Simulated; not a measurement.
**EuS (Fm-3m): thermal expansion under pressure**

How does compression alter the response of EuS to heat?

Main program and level: unnamed code; DFT PBE, scalar-relativistic, plane waves, PAW.

The database entry behind the starting cell differs from later determinations by our own check (0.1 to 0.3 % short, probably kX units), so it need not match the best structure at ambient conditions.

## 1. Starting point

It takes space group Fm-3m (No. 225, cubic). Conventional cell: a = 5.957 Å, b = 5.957 Å, c = 5.957 Å, α = 90.00°, β = 90.00°, γ = 90.00°. Nearest to Eu lie 6 S at 2.98 Å. Nearest to S lie 6 Eu at 2.98 Å. Farther neighbours and most contacts between anions are not listed.

## 2. A first coarse run

A cheap single point shows whether the cell is a metal or an insulator and how far it is from rest; that sets the k-mesh and the occupations of what follows.

File input.yaml:

```yaml
crystal:
  lattice:
    - [0.0, 2.9785, 2.9785]
    - [2.9785, 0.0, 2.9785]
    - [2.9785, 2.9785, 0.0]
  atoms:
    - { symbol: Eu, position: [0.0, 0.0, 0.0], spin: 7.0 }
    - { symbol: S, position: [0.5, 0.5, 0.5] }
kpoints:
  mp_grid: { grid: [6, 6, 6] }
hamiltonian:
  xc: pbe
scf:
  occupations: { method: gaussian, width: 0.1 }
  lower_state_search: "off"
output:
  forces: true
  stress: true
  eigenvalues: true
  populations: true
magnetization:
  spin_polarized: true
```

Run with:

```console
$ dft run input.yaml --threads 8 --pin off --max-ram 16384MiB --backend cpu --events-out ev --progress --plain --runs-dir out
```

Numbers of over 12 decimals in the logs are rounded to 6 here.

The program printed:

```text
Eu: projections on atomic orbitals take those of the free atom [Kr 4d10] 4f7 5s2 5p6 5d0 6s2, of charge +0.00 (hamiltonian.pseudopotentials.projection_atoms); the dataset's partial waves leave at most 1.0e-3 of an orbital's norm unspanned inside its sphere
Engine: dft, aarch64-unknown-linux-gnu
Pseudopotentials: kind: paw
Pseudopotential: Eu, paw, valence charge 17, recommended cutoff 420 eV (normal), Eu.paw
Pseudopotential: S, paw, valence charge 6, recommended cutoff 420 eV (normal), S.paw
Functional definition: PBE
  parameter kappa = 0.804
  parameter beta = 0.066725
  exchange = pbe_x(kappa = kappa, mu = beta*pi^2/3)
  correlation = pbe_c(beta = beta)
Crystal: 2 atoms, lattice volume = 52.847 Å³
Basis set: ecut = 420 eV, 1037 PW (Γ), exchange–correlation on 60×60×60 points (8 copies of the dense FFT grid, shifted against one another)
Bands: 19, of which v1, the nominal top of the filled ones, is band 12 counted from 1 (11 counted from 0)
Symmetry: 48 space group operations
Space group: Fm-3m (ITA 225), of the structure as read, at distance tolerance 3.8e-5 Å
Magnetic group: BNS 225.116 (UNI 1618), of the structure as read, at distance tolerance 3.8e-5 Å
k-points: 16 of 216
Non-local potential: Eu, projectors of the file, l = 0: 3, l = 1: 2, l = 2: 2, l = 3: 3
Non-local potential: S, projectors of the file, l = 0: 2, l = 1: 2, l = 2: 2
PAW form: soft (Blöchl's): semilocal exchange-correlation on the pseudo side does not see the compensation charge
PAW one-centre angular grid: Eu, 590 points (default); XC on 64 Gauss nodes
PAW one-centre angular grid: S, 110 points (default); XC on 64 Gauss nodes
Initial density: superposition of atomic densities (chi_scale 0.1, normalization cell)
Starting moments: Σ|m| = 7 μB on 1 of 2 sites
Initial wavefunctions: pseudopotential atomic-orbital guess
Functional: x = pbe(κ = 0.804, μ = 0.219515), c = pbe(β = 0.066725)
SCF iter   1: F=—  HF=-9670.902204 eV  |F-HF|=—  |Δ(HF+E_count)|=         —  Δρ=2.80e-1 (↑2.80e-1 ↓2.12e-1)  dr2=2.82e0  dr2_m=2.91e1  M=7.000 μB ∫|m|=7.248 μB  β_m=1.00  ethr=3.10e-3  ⟨swp⟩=5.5  Hψ=2882  notcnv=0
preconditioner: auto → none  [insulator: Δε(μ)=0.343 eV  Ē_g=10.955 eV  σ=0.100 eV  W_gap=0.98  n_scr=14 (ndim 8)  ℏωp=23.4 eV  f_vac=0.000  D(μ)=0.01/eV (n_scr^D=0)  ε∞_Penn≈5.6]
SCF iter   2: F=—  HF=-9663.883875 eV  |F-HF|=—  |Δ(HF+E_count)|=    7.02e0  Δρ=2.40e-2 (↑1.02e-2 ↓2.40e-2)  dr2=4.79e-1  dr2_m=6.52e-2  M=6.907 μB ∫|m|=7.046 μB  β_m=0.30  ethr=3.10e-3  ⟨swp⟩=3.4  Hψ=1818  notcnv=0  defer=33
SCF iter   3: F=—  HF=-9667.699561 eV  |F-HF|=—  |Δ(HF+E_count)|=    3.82e0  Δρ=3.99e-2 (↑3.99e-2 ↓1.10e-2)  dr2=4.80e-1  dr2_m=2.84e-1  M=7.000 μB ∫|m|=7.170 μB  β_m=1.00  ethr=2.08e-3  ⟨swp⟩=3.0  Hψ=1280  notcnv=0  defer=32
SCF iter   4: F=—  HF=-9670.283675 eV  |F-HF|=—  |Δ(HF+E_count)|=    2.58e0  Δρ=5.59e-3 (↑5.59e-3 ↓5.49e-3)  dr2=2.35e-2  dr2_m=6.62e-3  M=6.972 μB ∫|m|=7.104 μB  β_m=1.00  ethr=2.08e-3  ⟨swp⟩=3.2  Hψ=1467  notcnv=0  defer=32
SCF iter   5: F=—  HF=-9671.669649 eV  |F-HF|=—  |Δ(HF+E_count)|=    1.39e0  Δρ=3.29e-3 (↑3.29e-3 ↓2.95e-3)  dr2=8.39e-4  dr2_m=4.47e-3  M=6.972 μB ∫|m|=7.105 μB  β_m=0.30  ethr=1.02e-4  ⟨swp⟩=2.2  Hψ=1255  notcnv=0  defer=36
SCF iter   6: F=—  HF=-9672.274107 eV  |F-HF|=—  |Δ(HF+E_count)|=   6.04e-1  Δρ=3.53e-3 (↑1.55e-3 ↓3.53e-3)  dr2=5.11e-3  dr2_m=1.95e-3  M=6.976 μB ∫|m|=7.111 μB  β_m=1.00  ethr=3.65e-6  ⟨swp⟩=2.7  Hψ=1213  notcnv=0  defer=36
SCF iter   7: F=—  HF=-9672.622720 eV  |F-HF|=—  |Δ(HF+E_count)|=   3.49e-1  Δρ=1.42e-3 (↑1.05e-3 ↓1.42e-3)  dr2=5.49e-5  dr2_m=7.18e-4  M=6.974 μB ∫|m|=7.106 μB  β_m=0.30  ethr=3.65e-6  ⟨swp⟩=2.7  Hψ=1287  notcnv=0  defer=36
SCF iter   8: F=—  HF=-9672.762356 eV  |F-HF|=—  |Δ(HF+E_count)|=   1.40e-1  Δρ=3.25e-3 (↑3.25e-3 ↓9.91e-4)  dr2=2.32e-3  dr2_m=2.13e-3  M=6.973 μB ∫|m|=7.103 μB  β_m=0.30  ethr=2.39e-7  ⟨swp⟩=3.0  Hψ=1485  notcnv=0  defer=36
SCF iter   9: F=—  HF=-9672.827694 eV  |F-HF|=—  |Δ(HF+E_count)|=   6.53e-2  Δρ=1.19e-3 (↑6.90e-4 ↓1.19e-3)  dr2=3.92e-4  dr2_m=3.42e-4  M=6.976 μB ∫|m|=7.109 μB  β_m=1.00  ethr=2.39e-7  ⟨swp⟩=3.5  Hψ=1302  notcnv=0  defer=36
SCF iter  10: F=—  HF=-9672.863291 eV  |F-HF|=—  |Δ(HF+E_count)|=   3.56e-2  Δρ=4.55e-4 (↑4.25e-4 ↓4.55e-4)  dr2=2.37e-4  dr2_m=2.32e-5  M=6.976 μB ∫|m|=7.109 μB  β_m=1.00  ethr=2.39e-7  ⟨swp⟩=3.2  Hψ=1220  notcnv=0  defer=36
SCF iter  11: F=—  HF=-9672.878534 eV  |F-HF|=—  |Δ(HF+E_count)|=   1.52e-2  Δρ=8.89e-4 (↑8.89e-4 ↓1.90e-4)  dr2=2.27e-4  dr2_m=1.38e-4  M=6.974 μB ∫|m|=7.106 μB  β_m=0.30  ethr=2.39e-7  ⟨swp⟩=2.1  Hψ=1109  notcnv=0  defer=36
SCF iter  12: F=—  HF=-9672.885434 eV  |F-HF|=—  |Δ(HF+E_count)|=   6.90e-3  Δρ=2.34e-4 (↑1.56e-4 ↓2.34e-4)  dr2=4.53e-6  dr2_m=1.80e-5  M=6.975 μB ∫|m|=7.108 μB  β_m=0.30  ethr=2.39e-7  ⟨swp⟩=2.0  Hψ=969  notcnv=0  defer=36
Mixer restart at iter 12: flushing history
spin-set hold released at iteration 12 (settled: charge residual and site-moment steps within their bounds): the magnetisation degrees of freedom join the quasi-Newton model from the next iteration; the mixer history was flushed
SCF iter  13: F=—  HF=-9672.888942 eV  |F-HF|=—  |Δ(HF+E_count)|=   3.51e-3  Δρ=2.41e-4 (↑2.32e-4 ↓2.41e-4)  dr2=9.97e-8  dr2_m=2.71e-5  M=6.975 μB ∫|m|=7.108 μB  β_m=0.63  ethr=1.97e-8  ⟨swp⟩=3.2  Hψ=1065  notcnv=0  defer=36
SCF iter  14: F=—  HF=-9672.892534 eV  |F-HF|=—  |Δ(HF+E_count)|=   3.59e-3  Δρ=2.65e-4 (↑2.65e-4 ↓1.46e-4)  dr2=7.90e-5  dr2_m=3.57e-6  M=6.976 μB ∫|m|=7.109 μB  β_m=0.55  ethr=4.34e-10  ⟨swp⟩=4.2  Hψ=1568  notcnv=0  defer=36
SCF iter  15: F=—  HF=-9672.892542 eV  |F-HF|=—  |Δ(HF+E_count)|=   8.00e-6  Δρ=5.12e-4 (↑5.12e-4 ↓7.14e-5)  dr2=9.78e-5  dr2_m=4.02e-5  M=6.975 μB ∫|m|=7.107 μB  β_m=0.55  ethr=4.34e-10  ⟨swp⟩=3.8  Hψ=1387  notcnv=0  defer=36
SCF iter  16: F=—  HF=-9672.892526 eV  |F-HF|=—  |Δ(HF+E_count)|=   1.55e-5  Δρ=1.10e-4 (↑1.10e-4 ↓4.07e-5)  dr2=2.50e-6  dr2_m=2.66e-6  M=6.975 μB ∫|m|=7.108 μB  β_m=0.78  ethr=4.34e-10  ⟨swp⟩=3.3  Hψ=1272  notcnv=0  defer=36
iter 17 met the thresholds in force, and the SCF goes on: an eigenvalue changes by 0.73 meV, over its tolerance of 0.50 meV (output.eigenvalues, Limitations)
SCF iter  17: F=-9672.892526 eV  HF=-9672.892526 eV  |F-HF|=7.25e-8  |Δ(HF+E_count)|=   1.98e-7  Δρ=7.52e-6 (↑7.52e-6 ↓4.42e-6)  dr2=9.04e-8  dr2_m=5.38e-9  M=6.975 μB ∫|m|=7.108 μB  β_m=0.62  ethr=4.34e-10  ⟨swp⟩=7.0  Hψ=3323  notcnv=0
SCF iter  18: F=-9672.892526 eV  HF=-9672.892526 eV  |F-HF|=5.58e-10  |Δ(HF+E_count)|=   2.83e-8  Δρ=1.43e-6 (↑9.60e-7 ↓1.43e-6)  dr2=5.03e-10  dr2_m=5.60e-10  M=6.975 μB ∫|m|=7.108 μB  ethr=3.93e-10  ⟨swp⟩=3.4  Hψ=1976  notcnv=0
SCF 1 converged in 18 iterations: F = -9672.892526 eV  dr2 = 5.03e-10
  greatest PAW one-centre occupation: 1.000 electrons in one spin orbital (limit 2), on the Eu atom at site 0 (counted from 0), in its partial waves of l = 0
SCF converged after 18 iterations
an eigenvalue changed by more than its tolerance at an iteration that met the thresholds in force, so the SCF went on 1 time: the last check found none over its tolerance
Magnetization: 6.9752 μB (14.9876 up, 8.0124 down)
Absolute magnetization: 7.1080 μB (∫|ρ↑−ρ↓|, with the PAW one-centre terms)
Spin contamination: 0.0110 ħ² per cell (⟨S²⟩ above its minimum at these occupations)
Per-site moments (μB) at R_I (Å): [(6.756436, 1.22863125), (-0.060121, 1.22863125)]
Free energy (F): -9672.892526 eV
Harris-Foulkes:  -9672.892526 eV  (|F-HF|=5.58e-10)
Internal energy: -9672.887261 eV  (E = F + TS)
E sigma→0 (E₀):  -9672.889894 eV
Entropy (-TS):   -0.005266 eV (-2.633 meV/atom)
Fermi energy:    10.285841 eV
--- Per-component energies (eV) ---
  E_band       = -7.875994
  E_kinetic    = 460.221368
  E_local      = -2149.458978  (includes V_loc(G=0)·N_el)
  E_nonlocal   = 499.188708
  E_hartree    = 850.080207
  E_xc         = -276.267279
  E_vxc        = -292.801738  (∫ρ·V_xc dr)
  E_paw        = -6987.006605  (= ΣΔE_a)
  E_vpaw       = -225.185935  (= ΣTr[D̂ρ^β])
  E_aug_tail   = 0.000002  (compensation charges beyond the density's cutoff)
  E_ewald      = -2069.644683
  E_smearing   = -0.005266  (= −TS)
  E_closure    = -0.000000  (closes the sum)
  Σ components = -9672.892526   (vs F -9672.892526, Δ=0.00e0)
--- Forces (eV/Å), atoms counted from 1 ---
  atom   1  Eu    -0.00000000     0.00000000    -0.00000000
  atom   2  S      0.00000000    -0.00000000    -0.00000000
  max |Σ_I F_I| component: 5.36e-30 eV/Å
--- Stress (GPa, compression-positive) ---
       -2.555757      -0.000000      -0.000000
        0.000000      -2.555757      -0.000000
       -0.000000      -0.000000      -2.555757
  P = ⅓ Tr σ = -2.5558 GPa (-25.558 kbar)
--- Band table (eV; the first three rows and the last of 32) ---
  k-point 0 ↑: bands = [... 8 lower, 9.8937, 10.0499, 10.0499, 10.0499, 10.3685, 10.3685, 10.3685, 11.1747, ... 3 higher]
  k-point 1 ↑: bands = [... 8 lower, 9.8818, 10.0031, 10.0031, 10.0511, 10.1408, 10.1754, 10.1754, 11.5590, ... 3 higher]
  k-point 2 ↑: bands = [... 8 lower, 9.8747, 9.9427, 9.9427, 10.0408, 10.0408, 10.0497, 10.0532, 12.2057, ... 3 higher]
  k-point 15 ↓: bands = [... 8 lower, 11.4149, 13.7316, 14.4041, 14.5545, 14.5560, 14.6030, 14.7358, 14.9114, ... 3 higher]
--- Löwdin populations: 2 sites ---
  site symbol       q [e]    m [muB]
     0     Eu     16.7118     7.0579
     1      S      6.2536    -0.0964
  spilling = 0.001507 (of n_electrons = 23.000000)
```

Run time: 2.7 s. Hardware: 8 threads of Arm Neoverse V1, shared host; peak memory 0.36 GiB.

Reading the cycles: dr2 is the Hartree energy of the density residual (eV), the measure of convergence; HF is the Harris–Foulkes estimate of the energy, which meets the free energy F at convergence.

This step gave:

- magnetization: 6.975 μB
- absolute magnetization: 7.108 μB
- site moments: 6.756, -0.06012 μB
- pressure: -2.556 GPa
- volume per atom: 26.42 Å³/atom
- gap on the k-mesh: 0 eV

Site moment by atom:

```csv
atom,site moment (μB)
Eu1,6.76
S2,-0.06
```

The start is under -2.6 GPa at this level and looks like a metal on this mesh.

## 3. Finding the static equilibrium

The vibrations must be taken about the equilibrium of this functional, not about the starting cell, so the structure is relaxed.

input.yaml, the sections that differ from step 2:

```yaml
crystal:
  lattice:
    - [0.0, 2.9785, 2.9785]
    - [2.9785, 0.0, 2.9785]
    - [2.9785, 2.9785, 0.0]
  atoms:
    - { symbol: Eu, position: [0.0, 0.0, 0.0], spin: 7.43 }
    - { symbol: S, position: [0.5, 0.5, 0.5] }
kpoints:
  mp_grid: { grid: [12, 12, 12] }
relax:
  adjacent_minimum: "off"
  f_tol: 0.005
  max_steps: 80
  cell: { stress_tol: 0.05 }
# hamiltonian, scf, output, magnetization: as in step 2
```

The program printed:

```text
[...]
Crystal: 2 atoms, lattice volume = 52.847 Å³
Basis set: ecut = 420 eV, 1037 PW (Γ), exchange–correlation on 60×60×60 points (8 copies of the dense FFT grid, shifted against one another)
Bands: 20, of which v1, the nominal top of the filled ones, is band 12 counted from 1 (11 counted from 0)
Symmetry: 48 space group operations
[...]
k-points: 72 of 1728
[...]
Starting moments: Σ|m| = 7.43 μB on 1 of 2 sites
[...]
SCF iter   1: F=—  HF=-9670.892545 eV  |F-HF|=—  |Δ(HF+E_count)|=         —  Δρ=2.70e-1 (↑2.70e-1 ↓2.03e-1)  dr2=2.83e0  dr2_m=2.69e1  M=7.000 μB ∫|m|=7.266 μB  β_m=1.00  ethr=3.10e-3  ⟨swp⟩=5.3  Hψ=14248  notcnv=0
[...]
SCF iter   2: F=—  HF=-9664.906856 eV  |F-HF|=—  |Δ(HF+E_count)|=    5.99e0  Δρ=2.25e-2 (↑1.06e-2 ↓2.25e-2)  dr2=4.50e-1  dr2_m=5.85e-2  M=6.885 μB ∫|m|=7.029 μB  β_m=0.30  ethr=3.10e-3  ⟨swp⟩=3.5  Hψ=8528  notcnv=0  defer=200
[...]
spin=Collinear: Kerker preconditioning applied to the charge; magnetization (m = ρ↑ − ρ↓) channel mixes plain (no charge-response kernel on spin).
SCF iter   3: F=—  HF=-9668.944141 eV  |F-HF|=—  |Δ(HF+E_count)|=    4.04e0  Δρ=3.48e-2 (↑3.48e-2 ↓1.06e-2)  dr2=4.07e-1  dr2_m=2.13e-1  M=7.000 μB ∫|m|=7.153 μB  β_m=1.00  ethr=1.96e-3  ⟨swp⟩=2.6  Hψ=5734  notcnv=0  defer=182
[...]
SCF iter   8: F=—  HF=-9672.787337 eV  |F-HF|=—  |Δ(HF+E_count)|=   1.28e-1  Δρ=1.01e-3 (↑7.33e-4 ↓1.01e-3)  dr2=1.01e-4  dr2_m=3.24e-4  M=6.985 μB ∫|m|=7.112 μB  β_m=0.30  ethr=6.73e-5  ⟨swp⟩=2.6  Hψ=5721  notcnv=0  defer=176
[...]
spin-set hold released at iteration 8 (site moments contracting): the magnetisation degrees of freedom join the quasi-Newton model from the next iteration; the mixer history was flushed
SCF iter   9: F=—  HF=-9672.838997 eV  |F-HF|=—  |Δ(HF+E_count)|=   5.17e-2  Δρ=1.09e-3 (↑5.39e-4 ↓1.09e-3)  dr2=3.51e-4  dr2_m=2.34e-4  M=6.987 μB ∫|m|=7.115 μB  β_m=0.65  ethr=4.40e-7  ⟨swp⟩=2.7  Hψ=5438  notcnv=0  defer=176
[...]
SCF iter  17: F=-9672.890778 eV  HF=-9672.890778 eV  |F-HF|=2.00e-11  |Δ(HF+E_count)|=  9.39e-10  Δρ=2.30e-7 (↑2.30e-7 ↓1.21e-7)  dr2=6.47e-11  dr2_m=6.41e-12  M=6.989 μB ∫|m|=7.121 μB  ethr=2.25e-12  ⟨swp⟩=1.0  Hψ=7495  notcnv=0
SCF 1 converged in 17 iterations: F = -9672.890778 eV  dr2 = 6.47e-11
[...]
relax step   1: F+E_penalty+E_count = -9672.89077765 eV  Δ(F+E_penalty+E_count) = +0.000e0 eV  max|allowed force component| = 2.991e-30 eV/Å  Δτ_max = 0.0000 Å  P = -2.481 GPa  Ω = 52.847 Å³  (17 SCF iters, dr2 threshold 1.00e-7 eV, accepted)
Crystal: 2 atoms, lattice volume = 49.316 Å³
Basis set: ecut = 420 eV, 941 PW (Γ), exchange–correlation on 60×60×60 points (8 copies of the dense FFT grid, shifted against one another)
[...]
Starting moments: Σ|m| = 7.43 μB on 1 of 2 sites; this step starts from the density that it was given
[...]
iter 1 solved again at ethr=9.19e-5 eV; its pass at ethr=3.10e-3 eV (dr2=2.11e-2 eV) is discarded
[...]
SCF iter  10: F=-9672.912967 eV  HF=-9672.912967 eV  |F-HF|=7.82e-11  |Δ(HF+E_count)|=  9.70e-10  Δρ=2.38e-7 (↑2.38e-7 ↓2.28e-7)  dr2=3.47e-11  dr2_m=1.60e-11  M=6.962 μB ∫|m|=7.093 μB  ethr=1.23e-11  ⟨swp⟩=1.1  Hψ=7647  notcnv=0
SCF 2 converged in 10 iterations: F = -9672.912967 eV  dr2 = 3.47e-11
relax step   2: F+E_penalty+E_count = -9672.91296725 eV  Δ(F+E_penalty+E_count) = -2.219e-2 eV  max|allowed force component| = 1.052e-30 eV/Å  Δτ_max = 0.0000 Å  P = +0.797 GPa  Ω = 49.316 Å³  energy of the carried Pulay correction = +1.361e-3 eV  (10 SCF iters, dr2 threshold 2.00e-7 eV, accepted)
Crystal: 2 atoms, lattice volume = 50.130 Å³
[...]
SCF iter   7: F=-9672.914444 eV  HF=-9672.914445 eV  |F-HF|=3.52e-8  |Δ(HF+E_count)|=   3.38e-8  Δρ=1.17e-5 (↑1.17e-5 ↓1.81e-6)  dr2=4.98e-8  dr2_m=1.51e-8  M=6.969 μB ∫|m|=7.101 μB  ethr=8.70e-10  ⟨swp⟩=5.0  Hψ=11857  notcnv=0
SCF 3 converged in 7 iterations: F = -9672.914444 eV  dr2 = 4.98e-8
relax step   3: F+E_penalty+E_count = -9672.91444449 eV  Δ(F+E_penalty+E_count) = -1.477e-3 eV  max|allowed force component| = 2.482e-30 eV/Å  Δτ_max = 0.0000 Å  P = -0.072 GPa  Ω = 50.130 Å³  energy of the carried Pulay correction = +1.033e-3 eV  (7 SCF iters, dr2 threshold 2.00e-7 eV, accepted)
[...]
relax step   4: F+E_penalty+E_count = -9672.91448820 eV  Δ(F+E_penalty+E_count) = -4.371e-5 eV  max|allowed force component| = 1.328e-29 eV/Å  Δτ_max = 0.0000 Å  P = -0.002 GPa  Ω = 50.062 Å³  energy of the carried Pulay correction = +1.060e-3 eV  (5 SCF iters, dr2 threshold 1.31e-8 eV, accepted)
[...]
SCF iter   7: F=-9672.913462 eV  HF=-9672.913462 eV  |F-HF|=5.46e-12  |Δ(HF+E_count)|=  1.09e-11  Δρ=3.23e-8 (↑3.10e-8 ↓3.23e-8)  dr2=1.89e-12  dr2_m=8.97e-14  M=6.968 μB ∫|m|=7.100 μB  ethr=1.00e-12  ⟨swp⟩=6.2  Hψ=11026  notcnv=0
SCF 5 converged in 7 iterations: F = -9672.913462 eV  dr2 = 1.89e-12
relax step   5: F+E_penalty+E_count = -9672.91346225 eV  Δ(F+E_penalty+E_count) = +1.026e-3 eV  max|allowed force component| = 1.473e-29 eV/Å  Δτ_max = 0.0000 Å  P = -0.011 GPa  Ω = 50.062 Å³  stress off target by 1.10e-2 GPa  SCF on the basis re-selected at this cell (its energy is not comparable with the rows above)  (7 SCF iters)
basis re-selected at this cell: Δ(F+E_penalty+E_count) = +1.026e-3 eV, ΔP = -0.009 GPa vs the last step (what re-selecting the basis moved, of the pressure what is left beyond the Pulay correction that the steps carried, after the strain that the cell walked since its last selection, with what the two solves' SCF thresholds leave and, on support functions, any second-order correction that the steps lacked; it is no m [...]
SCF converged after 7 iterations
Magnetization: 6.9682 μB (14.9841 up, 8.0159 down)
Absolute magnetization: 7.1002 μB (∫|ρ↑−ρ↓|, with the PAW one-centre terms)
[...]
Per-site moments (μB) at R_I (Å): [(6.722381, 1.206652), (-0.058772, 1.206652)]
Free energy (F): -9672.913462 eV
[...]
Internal energy: -9672.908435 eV  (E = F + TS)
E sigma→0 (E₀):  -9672.910948 eV
Entropy (-TS):   -0.005028 eV (-2.514 meV/atom)
Fermi energy:    10.981636 eV
[...]
--- Stress (GPa, compression-positive) ---
       -0.011007      -0.000000      -0.000000
       -0.000000      -0.011007      -0.000000
       -0.000000      -0.000000      -0.011007
  P = ⅓ Tr σ = -0.0110 GPa (-0.110 kbar)
--- Band table (eV; the first three rows and the last of 144) ---
  k-point 0 ↑: bands = [... 8 lower, 10.5456, 10.7214, 10.7214, 10.7214, 11.0885, 11.0885, 11.0885, 12.0484, ... 4 higher]
  k-point 1 ↑: bands = [... 8 lower, 10.5404, 10.7043, 10.7043, 10.7217, 10.9614, 10.9979, 10.9979, 12.1145, ... 4 higher]
  k-point 2 ↑: bands = [... 8 lower, 10.5276, 10.6666, 10.6666, 10.7226, 10.8209, 10.8577, 10.8577, 12.2660, ... 4 higher]
  k-point 71 ↓: bands = [... 8 lower, 13.2344, 13.2344, 15.1870, 15.2096, 15.2315, 15.2315, 15.3973, 15.6774, ... 4 higher]
--- Relaxed structure (4 steps of the walk, 4 accepted, 1 SCFs on fresh bases) ---
  F+E_penalty+E_count = -9672.91346225 eV   max|allowed force component| = 1.473e-29 eV/Å   (the final SCF, on the basis selected at the relaxed cell)
  cell:  # Å, volume = 50.0615 Å³
    - [0, 2.925217, 2.925217]
    - [2.925217, 0, 2.925217]
    - [2.925217, 2.925217, 0]
  atoms:
    - { symbol: Eu, position: [0, 0, 0] }
    - { symbol: S, position: [0.500000, 0.500000, 0.500000] }
--- Löwdin populations: 2 sites ---
  site symbol       q [e]    m [muB]
     0     Eu     16.7757     7.0529
     1      S      6.1902    -0.0995
  spilling = 0.001482 (of n_electrons = 23.000000)
```

The job ended after 8.1 s (8 threads; peak memory 0.51 GiB; 55 s of CPU time).

The steps of the relaxation:

```csv
step,energy less that of the first step (eV),largest force component (eV/Å),pressure (GPa),volume (Å³)
1,0.0000,0.0000,-2.48,52.85
2,-0.0222,0.0000,0.80,49.32
3,-0.0237,0.0000,-0.07,50.13
4,-0.0237,0.0000,0.00,50.06
5*,-0.0227,0.0000,-0.01,50.06
```

Relaxation steps marked * repeat the geometry before them on a plane-wave basis chosen anew for their cell, so energy and pressure can jump there.

Forces are held to the 48 operations that the run works with; a distortion that breaks them can't arise in this run.

```
conventional cell, symmetrised  before  after  change
                         a (Å)   5.957  5.850  -1.8 %
                         b (Å)   5.957  5.850  -1.8 %
                         c (Å)   5.957  5.850  -1.8 %
              volume (Å³/atom)   26.42  25.03  -5.3 %
```

Final coordinates:

```xyz
2
Lattice="0.0000 2.9252 2.9252 2.9252 0.0000 2.9252 2.9252 2.9252 0.0000" Properties=species:S:1:pos:R:3 pbc="T T T"
Eu    0.0000    0.0000    0.0000
S     2.9252    2.9252    2.9252
```

Numbers from this step:

```
magnetization          : 6.968 μB
absolute magnetization : 7.100 μB
site moments           : 6.722, -0.05877 μB
pressure               : -0.01101 GPa
volume per atom        : 25.03 Å³/atom
```

Site moment by atom:

```csv
atom,site moment (μB)
Eu1,6.72
S2,-0.06
```

The relaxation ends with a pressure of -0.01 GPa.

[end of part 1 of 3]

[Logs are printed without paths, hosts, clocks, repeated set-up lines and the standing remarks that a program may print on its own settings, such as how far it seeks lower states.]

[Hosts, paths, dates, database ids (printed as entryN), source tags and the programs' standing remarks are cut or masked in the printed files.]

[A step with changed settings may run another functional than the one named; its input shows which.]
